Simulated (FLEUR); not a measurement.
```
FeClO: which magnetic order is lowest
1.0
     3.30000    0.00000    0.00000
     0.00000    7.50000    0.00000
     0.00000    0.00000    7.65000
Fe Cl O
4 4 4
Direct
  0.00000 0.25000 0.09700
  0.00000 0.75000 0.09700
  0.50000 0.00000 0.90300
  0.50000 0.50000 0.90300
  0.50000 0.25000 0.30500
  0.50000 0.75000 0.30500
  0.00000 0.00000 0.69500
  0.00000 0.50000 0.69500
  0.50000 0.25000 0.91700
  0.50000 0.75000 0.91700
  0.00000 0.00000 0.08300
  0.00000 0.50000 0.08300
# method: PBE with U = 4.5 eV on Fe d; all-electron FLAPW, Dirac cores, scalar-relativistic bands
# program: FLEUR MaX-R8.1
# settings of one run: kmax 4.4 1/bohr, gmax 13.2 1/bohr, muffin tin radii Fe: 2.21, Cl: 2.01, O: 1.25 bohr, lmax Fe: [8, 6], Cl: [8, 6], O: [6, 4], hist occupations, smearing width 0.05 eV, mixer Anderson, mixing 0.05, max iterations 120, stop 0.0001 me/bohr³, collinear spin, 8×3×4 k-mesh, double counting FLL, mesh matched on, starting moments 4 -4 4 -4 0 0 0 0 0 0 0 0 μB
# cost: 5 runs, 22 min in all on 4 MPI ranks of AMD EPYC 9R45, shared host (the runs of this entry)
# notes: The database entry behind the starting cell differs from later determinations by our own check (an axis about 3.3 % short against later determinations). Only 5 starts were tried; other patterns of signs, canted and longer-period orders were not.
# lowest state found: antiferromagnetic (initial antiferro q=(0,1/2,0) +-+-)
# largest site spin moment: 4.11 μB
# next finished state: antiferromagnetic, 95.9 meV a seeded atom higher
# spinless run over the lowest (under a U no clean measure of the moments): 2197 meV a seeded atom
```

[Logs and program files are shortened in this print: banners, set-up blocks, solver, clock and traceback lines can be left out without a mark of their own.]

[Logs are printed without paths, hosts, clocks, repeated set-up lines and the standing remarks that a program may print on its own settings, such as how far it seeks lower states.]

[Hosts, paths, dates, database ids (printed as entryN), source tags and the programs' standing remarks are cut or masked in the printed files.]

[Where a cell is said to come from a database of computed structures, the database is the Materials Project.]
